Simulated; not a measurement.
# From PBE to G0W0: SnSe2 (layers cut from the bulk crystal), part 2 of 2

Aim: the quasiparticle gap of SnSe2 (layers cut from the bulk crystal), starting from PBE.

PBE, then G0W0 on it, plane waves, PAW. Known limits of the many-body steps: finite bands, screening cutoff and k mesh; no spin-orbit coupling in G0W0; screening cutoff under 40 eV in some runs.

So far. Step 2 (Relaxing the structure): The program's warnings for this run: band table not solved further; xc potential rough in thin density. Step 3 (Bands along the symmetry lines): Over mesh and path the gap is 0.772 eV, from k = (0.100, 0.000, 0.000) to k = (0.500, 0.000, 0.000). The least direct gap found is 1.117 eV, at k = (0.500, 0.000, 0.000). On the 6×6×1 mesh alone the same run gives 0.783 eV, so that mesh misses an edge of PBE: 0.783 − 0.772 = +0.011 eV.

### 4. G0W0 on the 6×6×1 mesh

G0W0 replaces the xc potential by a self-energy built once from the orbitals of the start. Levels are corrected in the window of bands that the input names, at points of the mesh.

This step: G0W0 on PBE, plane waves, PAW; PAW set soft_1.

input.yaml reads:

```yaml
crystal:
  lattice:
    - [3.8274010816, 0.0, 0.0]
    - [-1.9137005408, 3.3146265671, 0.0]
    - [0.0, 0.0, 29.6]
  atoms:
    - { symbol: Se, position: [0.3333333333, 0.6666666667, 0.4459770115] }
    - { symbol: Sn, position: [0.0, 0.0, 0.5] }
    - { symbol: Se, position: [0.6666666667, 0.3333333333, 0.5540229885] }
  periodic: [true, true, false]
kpoints:
  mp_grid: { grid: [6, 6, 1] }
hamiltonian:
  xc: pbe
  pseudopotentials: { kind: paw, paw: { folder: soft_1 } }
scf:
  occupations: { method: fixed }
  convergence: { dr2_threshold: 1.0e-10 }
gw:
  n_empty_bands: 446
  ecut_chi: 65.0
  qp_bands: [v2, c2]
  qp_kpoints: band_edges
  screening: { model: contour_deformation }
```

Command:

```
$ dft run input.yaml --threads 2 --pin off --max-ram 92160MiB --backend cuda --events-out ev --progress --plain --runs-dir out --devices 1 --max-vram 13GiB
```

Numbers of over 12 decimals in the logs are rounded to 6 here.

Log:

```text
GPUs: using 1 of 1 available (devices: 1).
[...]
GPU FFT provider: cuFFT
GPU libraries: cuBLAS 13.8.2, cuFFT 12.4.0, cuSOLVER 12.3.4
Crystal: 3 atoms, lattice volume = 375.518 Å³
Basis set: ecut = 420 eV, 7323 PW (Γ)
Bands: 28, of which v1, the nominal top of the filled ones, is band 23 counted from 1 (22 counted from 0)
Symmetry: 12 space group operations
[...]
k-points: 7 of 36
[...]
GPU buffer pool allocated for 145800 grid points (all kernels)
[...]
SCF iter  10: F=-16963.463552 eV  HF=-16963.463552 eV  |F-HF|=2.18e-11  |Δ(HF+E_count)|=  3.78e-10  Δρ=4.69e-8  dr2=1.95e-11  ethr=1.00e-12  ⟨swp⟩=19.3  Hψ=1323  notcnv=0
SCF 1 converged in 10 iterations: F = -16963.463552 eV  dr2 = 1.95e-11
[...]
the band table was solved once the SCF had ended and its energy, with any forces and stress, was formed, with the checks that follow a solve (1205 applications of the Hamiltonian). They found nothing against the state; the energy, forces and stress were not computed again (output.eigenvalues in the input reference)
[...]
G₀W₀ screening: q 1/7
[... further progress lines ...]
SCF converged after 10 iterations
Free energy (F): -16963.463552 eV
[...]
Internal energy: -16963.463552 eV  (E = F + TS)
E sigma→0 (E₀):  -16963.463552 eV
Fermi energy:    -5.975976 eV
[...]
--- Band table (eV; the first three rows and the last of 7) ---
  k-point 0: bands = [... 19 lower, -6.4238, -6.4238, -6.0369, -6.0369, -4.3744, -2.8492, -1.3409, -1.3409, ... 1 higher]
  k-point 1: bands = [... 19 lower, -7.2245, -7.0816, -6.9382, -5.9760, -3.7279, -2.1059, -1.0296 (-1.0296°), -0.8038, ... 1 higher]
  k-point 2: bands = [... 19 lower, -8.2326, -7.8584, -6.7298, -6.1866, -4.6739, -1.7964, -0.5931, -0.2689, ... 1 higher]
  k-point 6: bands = [... 19 lower, -9.6007, -9.2341, -6.8425, -6.8425, -4.1755, -0.7508, -0.7508, 0.6148, ... 1 higher]
  ° read free of the cell's end (the report's vacuum.weakly_bound_levels)
--- G₀W₀: contour deformation, 7 samples at zero and on the imaginary axis and 3 off it, 36 q-points, 446 empty bands' worth ---
  eigenvalues of the whole cell's RPA ε∞ on this k-mesh (on a slab, of 1 + 4πα/V) = 1.1719, 3.2982, 3.2982; static W/v taken at q = 0 is 0.508943
  bands read: the sum over 469 bands ends inside a degenerate multiplet in 1 slot, whose members it reads at an even weight; the widest, k=6: bands 469 to 470 (counted from 1) at 1/2 each
  gw.qp_kpoints: band_edges: 6 of 7 stored k-points solved, in 1 pass; an edge of the gap read off the rows below is read off those points alone
    valence top: of the k-points left out ik 5 came nearest to being solved in a further pass, in band 23 (counted from 1, as in the quasiparticle table): it holds the edge there only if its correction is more favourable than any solved in that band by at least 0.548 eV; those differ by 0.103 eV
    conduction bottom: of the k-points left out ik 5 came nearest to being solved in a further pass, in band 24 (counted from 1, as in the quasiparticle table): it holds the edge there only if its correction is more favourable than any solved in that band by at least 0.877 eV; those differ by 0.130 eV
    ik  band        ε_KS         Σx   Σc(E_QP)       V_xc       Z   E_QP_lin       E_QP  E_QP is
     0    22     -6.0369   -17.4919     1.5881   -15.5030  0.7134    -6.4438    -6.4376  root
     0    23     -6.0369   -17.4919     1.5881   -15.5030  0.7134    -6.4438    -6.4376  root
     0    24     -4.3744   -11.1390    -2.6998   -14.4211  0.7571    -3.7799    -3.7920  root
     0    25     -2.8492    -8.1772    -3.5955   -12.2945  0.7635    -2.3187    -2.3275  root
     1    22     -6.9382   -16.4274     2.1301   -13.7643  0.6947    -7.4887    -7.4712  root
     1    23     -5.9760   -17.4720     1.6025   -15.4603  0.7148    -6.3912    -6.3851  root
     1    24     -3.7279   -11.8166    -2.9814   -15.4341  0.7289    -3.0756    -3.0917  root
     1    25     -2.1059    -7.7574    -3.5829   -11.8541  0.7672    -1.5820    -1.5922  root
     2    22     -6.7298   -16.8919     2.1005   -14.2663  0.6988    -7.2708    -7.2548  root
     2    23     -6.1866   -17.3728     1.7058   -15.2336  0.7100    -6.6278    -6.6200  root
     2    24     -4.6739   -10.7062    -2.8206   -14.0779  0.7407    -4.1133    -4.1228  root
     2    25     -1.7964    -7.8907    -3.6521   -12.0712  0.7572    -1.2615    -1.2680  root
     3    22     -6.7174   -16.8685     2.0353   -14.3166  0.6979    -7.2456    -7.2340  root
     3    23     -6.3095   -17.3434     1.7659   -15.1367  0.7062    -6.7611    -6.7502  root
     3    24     -5.1929   -10.7147    -2.5910   -13.8157  0.7426    -4.6762    -4.6830  root
     3    25     -1.8836    -7.7591    -3.6728   -11.9405  0.7650    -1.3644    -1.3751  root
     4    22     -6.9029   -16.4807     1.8704   -14.1476  0.6910    -7.3765    -7.3656  root
     4    23     -6.4737   -16.9589     1.9375   -14.5188  0.7068    -6.9877    -6.9763  root
     4    24     -3.7905   -11.8618    -3.0336   -15.5357  0.7231    -3.1300    -3.1502  root
     4    25     -1.2798    -7.7992    -3.8644   -12.2181  0.7553    -0.7133    -0.7254  root
     6    22     -6.8425   -16.8285     2.0733   -14.2514  0.6929    -7.3600    -7.3463  root
     6    23     -6.8425   -16.8285     2.0733   -14.2514  0.6929    -7.3600    -7.3463  root
     6    24     -4.1755   -11.0832    -2.9602   -14.6511  0.7285    -3.5536    -3.5677  root
     6    25     -0.7508    -7.9014    -3.9056   -12.3698  0.7444    -0.1700    -0.1881  root
```

The job ended after 20 s (1 × NVIDIA H100 80GB HBM3 (shared by 6 runs) with 2 threads of AMD EPYC 7R13 (Zen 3), shared host; peak memory 1.9 GiB).

Numbers from this step:

```yaml
bands_summed: 469
plane_waves_in_the_screening_matrix: 477
q_points_in_the_mesh: 36
g0w0_gap_over_the_corrected_points: 1.702 eV
k_of_the_valence_top: 0, 0.1667, 0
k_of_the_conduction_bottom: 0, -0.5, 0
starting_gap_on_the_mesh: 0.7831 eV
z_at_the_valence_top: 0.7148
z_at_the_conduction_bottom: 0.7426
least_direct_g0w0_gap_over_the_corrected_points: 2.067 eV
```

Over 6 of 7 irreducible mesh points the G0W0 gap is 1.702 eV, from k = (0.000, 0.167, 0.000) to k = (0.000, -0.500, 0.000). The PBE gap of this run on the mesh is 0.783 eV. The two states that bound the G0W0 gap lie that far apart at the start, so the correction of the gap is 1.702 − 0.783 = +0.919 eV.

Labels follow the order of the start: v1 is the top filled band, c1 the lowest empty one; levels that stay degenerate share a row, the window can cut a multiplet, doubted levels are not marked in this list, bands outside the window were not corrected, and the list may be a part of the corrected levels. The levels before and after the correction (eV, zero at the valence-band top of each column):

|  | conduction bottom | valence top |
| --- | --- | --- |
| Kohn-Sham | 0.78 | 0.00 |
| G0W0 | 1.70 | 0.00 |

|  | level | occupation | energy (eV) |
| --- | --- | --- | --- |
| Kohn-Sham | (0 0.167 0) v2 | 2 | -0.962 |
| Kohn-Sham | (0 0.167 0) v1 | 2 | 0.000 |
| Kohn-Sham | (0 0.167 0) c1 | 0 | 2.248 |
| Kohn-Sham | (0 0.167 0) c2 | 0 | 3.870 |
| Kohn-Sham | (0 -0.5 0) v2 | 2 | -0.741 |
| Kohn-Sham | (0 -0.5 0) v1 | 2 | -0.334 |
| Kohn-Sham | (0 -0.5 0) c1 | 0 | 0.783 |
| Kohn-Sham | (0 -0.5 0) c2 | 0 | 4.092 |
| G0W0 | (0 0.167 0) v2 | 2 | -1.086 |
| G0W0 | (0 0.167 0) v1 | 2 | 0.000 |
| G0W0 | (0 0.167 0) c1 | 0 | 3.293 |
| G0W0 | (0 0.167 0) c2 | 0 | 4.793 |
| G0W0 | (0 -0.5 0) v2 | 2 | -0.849 |
| G0W0 | (0 -0.5 0) v1 | 2 | -0.365 |
| G0W0 | (0 -0.5 0) c1 | 0 | 1.702 |
| G0W0 | (0 -0.5 0) c2 | 0 | 5.010 |

The parts of the quasiparticle energy for the two states that bound the G0W0 gap, in eV on the run's own scale (QP = start + Σx + Σc − Vxc, with Σc at the quasiparticle energy):

| edge | k | band | start | Σx | Σc | Vxc | Z | QP |
| --- | --- | --- | --- | --- | --- | --- | --- | --- |
| valence top | (0.000, 0.167, 0.000) | 23 | −5.976 | −17.472 | 1.603 | −15.460 | 0.715 | −6.385 |
| conduction bottom | (0.000, -0.500, 0.000) | 24 | −5.193 | −10.715 | −2.591 | −13.816 | 0.743 | −4.683 |

### 5. Spin-orbit coupling in PBE

This run has two-component orbitals with spin-orbit coupling.

This step: DFT, PBE with spin-orbit coupling, plane waves, PAW; PAW set soft_1.

input.yaml reads:

```yaml
crystal:
  lattice:
    - [3.8274010816, 0.0, 0.0]
    - [-1.9137005408, 3.3146265671, 0.0]
    - [0.0, 0.0, 29.6]
  atoms:
    - { symbol: Se, position: [0.3333333333, 0.6666666667, 0.4459770115] }
    - { symbol: Sn, position: [0.0, 0.0, 0.5] }
    - { symbol: Se, position: [0.6666666667, 0.3333333333, 0.5540229885] }
  periodic: [true, true, false]
kpoints:
  mp_grid: { grid: [6, 6, 1] }
  band_path:
    path:
      - [0.0, 0.0, 0.0]
      - [0.5, 0.0, 0.0]
      - [0.3333333333, 0.3333333333, 0.0]
      - [0.1, 0.0, 0.0]
    npoints: 1
hamiltonian:
  xc: pbe
  pseudopotentials: { kind: paw_fr, paw: { folder: soft_1 } }
scf:
  occupations: { method: fermi_dirac, width: 0.02 }
  n_extra_bands: 10
magnetization:
  noncollinear: true
  spin_orbit: true
output:
  eigenvalues: true
  forces: true
  stress: true
  write_density: true
  write_potential: true
  elf: true
  volumetric_format: npy
```

Log:

```text
[...]
GPUs: using 1 of 1 available (devices: 1).
[...]
non-collinear run that drives no moment, with spin-orbit: no starting moment large enough to seed its density (crystal.atoms[].spin), no starting occupations that ask for one, no magnetisation constraint and no magnetic field, so the semilocal B_xc is pinned to zero
[...]
GPU FFT provider: cuFFT
GPU libraries: cuBLAS 13.8.2, cuFFT 12.4.0, cuSOLVER 12.3.4
Crystal: 3 atoms, lattice volume = 375.518 Å³
Basis set: ecut = 420 eV, 7323 PW (Γ), exchange–correlation on 54×54×400 points (8 copies of the dense FFT grid, shifted against one another)
Bands: 56, of which v1, the nominal top of the filled ones, is band 46 counted from 1 (45 counted from 0)
Symmetry: 12 space group operations + 12 with time reversal
[...]
k-points: 7 of 36
Projection manifold: j_resolved (fully-relativistic pseudo-atomic orbitals)
[...]
GPU buffer pool allocated for 145800 grid points (all kernels)
[...]
SCF iter   1: F=—  HF=-16966.210601 eV  |F-HF|=—  |Δ(HF+E_count)|=         —  Δρ=1.36e-2  dr2=1.03e0  dr2_m=0.00e0 (ungated)  ethr=2.26e-3  |M|=0.00e0 ∫|m|=0.00e0 μB  |m|>n=0.0e0 m-floor=0.0e0 τ_xc=0.0e0  β_m=0.30  ⟨swp⟩=1.3  Hψ=1574  notcnv=0
[...]
spin=Noncollinear: Resta preconditioning applied to the charge; magnetization (m_x, m_y, m_z) channels mix plain (no charge-response kernel on spin).
SCF iter   2: F=—  HF=-16965.979362 eV  |F-HF|=—  |Δ(HF+E_count)|=   2.31e-1  Δρ=8.32e-3  dr2=2.77e-1  dr2_m=0.00e0 (ungated)  ethr=2.24e-3  |M|=0.00e0 ∫|m|=0.00e0 μB  |m|>n=0.0e0 m-floor=0.0e0 τ_xc=0.0e0  β_m=0.44  ⟨swp⟩=3.1  Hψ=265  notcnv=0
[...]
SCF iter   8: F=-16965.936549 eV  HF=-16965.936549 eV  |F-HF|=1.01e-8  |Δ(HF+E_count)|=   6.96e-7  Δρ=1.47e-6  dr2=6.43e-9  dr2_m=0.00e0 (ungated)  ethr=2.17e-10  |M|=0.00e0 ∫|m|=0.00e0 μB  |m|>n=0.0e0 m-floor=0.0e0 τ_xc=0.0e0  ⟨swp⟩=26.1  Hψ=2115  notcnv=0
SCF 1 converged in 8 iterations: F = -16965.936549 eV  dr2 = 6.43e-9
[...]
SCF converged after 8 iterations
Magnetization: |M| = 0.0000 μB,  M = (+0.0000, +0.0000, +0.0000) μB
Absolute magnetization: 0.0000 μB (∫|m|)
  site 0: m = (+0.0000, +0.0000, +0.0000) μB, |m| = 0.0000 μB  (R = 1.13 Å)
  site 1: m = (+0.0000, +0.0000, +0.0000) μB, |m| = 0.0000 μB  (R = 1.13 Å)
  site 2: m = (+0.0000, +0.0000, +0.0000) μB, |m| = 0.0000 μB  (R = 1.13 Å)
Free energy (F): -16965.936549 eV
[...]
Internal energy: -16965.936549 eV  (E = F + TS)
E sigma→0 (E₀):  -16965.936549 eV
Fermi energy:    -5.546234 eV
[...]
--- Forces (eV/Å), atoms counted from 1 ---
  atom   1  Se    -0.00000000     0.00000000    -0.08159934
  atom   2  Sn    -0.00000000    -0.00000000     0.00000000
  atom   3  Se     0.00000000    -0.00000000     0.08159934
  max |Σ_I F_I| component: 2.10e-30 eV/Å
--- 2D stress c σ (N/m, compression-positive) ---
        1.040640       0.000000       0.000000
       -0.000000       1.040640       0.000000
        0.000000       0.000000       0.000000
  P = ½ c Tr σ = 1.0406 N/m
--- Band table (eV; the first three rows and the last of 7) ---
  k-point 0: bands = [... 42 lower, -6.1818, -6.1818, -5.9002, -5.9002, -4.3578, -4.3578, -2.8893, -2.8893, ... 6 higher]
  k-point 1: bands = [... 42 lower, -6.9042, -6.9042, -5.9638, -5.9638, -3.7223, -3.7223, -2.1416, -2.1416, ... 6 higher]
  k-point 2: bands = [... 42 lower, -6.7527, -6.7527, -6.1646, -6.1646, -4.6628, -4.6628, -1.8157, -1.8157, ... 6 higher]
  k-point 6: bands = [... 42 lower, -6.8763, -6.8763, -6.8044, -6.8044, -4.1690, -4.1690, -0.8467, -0.8467, ... 6 higher]
  ° read free of the cell's end (the report's vacuum.weakly_bound_levels)
```

The job ended after 9.8 s (1 × NVIDIA H100 80GB HBM3 (shared by 6 runs) with 2 threads; peak memory 1.2 GiB).

Numbers from this step:

```
gap                             : 0.7255 eV
valence top at                  : Γ
conduction bottom at            : M
least direct gap                : 1.104 eV
cell height                     : 29.60 Å
thickness between outer atoms   : 3.198 Å
ionisation potential (top face) : 5.900 eV
electron affinity (top face)    : 5.175 eV
```

Over mesh and listed points the gap is 0.726 eV, from k = Γ to k = (0.500, 0.000, 0.000). The least direct gap found is 1.104 eV, at k = (0.500, 0.000, 0.000). PBE+SOC against PBE: 0.726 − 0.772 = −0.046 eV. Mesh, set of files and cutoff are the same, but the valence top lies at another k point, so this need not be the shift of one pair of states. The spin-orbit run sees mesh and listed points alone, so its gap is an upper bound: the coupling can move an edge off these points, and the change over the zone, its sign included where it is small, is not known.

### 6. Side by side

Each gap is the least one over the points named; times are wall times on shared hosts, not benchmarks. A G0W0 time includes the run's own self-consistent start. Runs with listed points see these and the mesh alone, so an edge that moves elsewhere is missed. Rows marked * are further runs, not shown as steps, whose inputs differ from the G0W0 step on the same start in the columns given; solver thresholds can differ too. Symmetry makes (0.500, 0.000, 0.000) and (0.000, -0.500, 0.000) one point.

| level | mesh | files, cutoff | bands summed, screening | points | gap (eV) | valence top | conduction bottom | least direct gap (eV) | time |
| --- | --- | --- | --- | --- | --- | --- | --- | --- | --- |
| PBE | 6×6×1 | soft_1 PAW, 420 eV | - | mesh and path | 0.772 | (0.100, 0.000, 0.000) | (0.500, 0.000, 0.000) | 1.117 | 5.6 s |
| PBE+SOC | 6×6×1 | soft_1 PAW, 420 eV | - | mesh and listed points | 0.726 | Γ | (0.500, 0.000, 0.000) | 1.104 | 9.8 s |
| G0W0@PBE* | 6×6×1 | soft_1 PAW, 420 eV | 207, 36 eV | 6 of 7 irreducible mesh points | 1.681 | (0.000, 0.167, 0.000) | (0.000, -0.500, 0.000) | 2.068 | 19 s |
| G0W0@PBE | 6×6×1 | soft_1 PAW, 420 eV | 469, 65 eV | 6 of 7 irreducible mesh points | 1.702 | (0.000, 0.167, 0.000) | (0.000, -0.500, 0.000) | 2.067 | 20 s |

### 7. What came out

```
PBE gap over mesh and path                       : 0.772 eV, from k = (0.100, 0.000, 0.000) to k = (0.500, 0.000, 0.000)
G0W0@PBE gap over 6 of 7 irreducible mesh points : 1.702 eV, from k = (0.000, 0.167, 0.000) to k = (0.000, -0.500, 0.000)
PBE+SOC gap over mesh and listed points          : 0.726 eV
GW settings                                      : 6×6×1 mesh, 446 empty bands, screening to 65 eV, PAW set soft_1 files
known limits                                     : finite bands, screening cutoff and k mesh; no spin-orbit coupling in G0W0; screening cutoff under 40 eV in some runs
```

Over 6 of 7 irreducible mesh points the G0W0 gap is 1.702 eV, from k = (0.000, 0.167, 0.000) to k = (0.000, -0.500, 0.000). The PBE gap of this run on the mesh is 0.783 eV. The two states that bound the G0W0 gap lie that far apart at the start, so the correction of the gap is 1.702 − 0.783 = +0.919 eV. The valence state moves by −6.385 − (−5.976) = −0.409 eV and the conduction state by −4.683 − (−5.193) = +0.510 eV, on the run's own scale; with 207 bands the edge states move by −0.137 and +0.761 eV, so the split between the edges depends on the bands and cutoff. Over mesh and path, PBE puts the valence top at k = (0.100, 0.000, 0.000), where no G0W0 correction was computed. The G0W0 gap over the whole zone is therefore not known from this run; at its settings it can only be equal to or under the 1.702 eV found, and no correction is carried over from another point. For the start itself the gap is 0.772 eV over mesh and path and 0.783 eV on the mesh of the G0W0 run. From 207 bands and 36 eV to 469 bands and 65 eV the gap moves by 1.702 − 1.681 = +0.021 eV; bands and screening cutoff rise together, so their parts are not told apart. Two runs can't test a law of convergence, so the limit is not known. PBE+SOC against PBE: 0.726 − 0.772 = −0.046 eV. Mesh, set of files and cutoff are the same, but the valence top lies at another k point, so this need not be the shift of one pair of states. The spin-orbit run sees mesh and listed points alone, so its gap is an upper bound: the coupling can move an edge off these points, and the change over the zone, its sign included where it is small, is not known. What spin-orbit coupling does to the G0W0 levels was not computed, so no sum with the G0W0 gap is formed. The G0W0 runs are scalar-relativistic. No pair of G0W0 runs that differ in the mesh alone is shown (6×6×1 is a supercell whose nearest images lie 23 Å apart), so the error from the mesh is not known here. G0W0 is shown with one set of atomic data (soft_1 PAW), so the error from the files is not known here. A screening cutoff under 40 eV is crude: G0W0@PBE with 207 bands at 36 eV.

[Paths, hosts, dates, memory and timing lines, banners, echoed tables and standing remarks are left out of the program output.]

[Logs are printed without paths, hosts, clocks, repeated set-up lines and the standing remarks that a program may print on its own settings, such as how far it seeks lower states.]

[Runs of the session that timed out or met a known fault of the program may be left out.]

[Cells called generated may have been cut or substituted from an entry of the Crystallography Open Database or the Materials Project.]

[Hosts, paths, dates, database ids (printed as entryN), source tags and the programs' standing remarks are cut or masked in the printed files.]
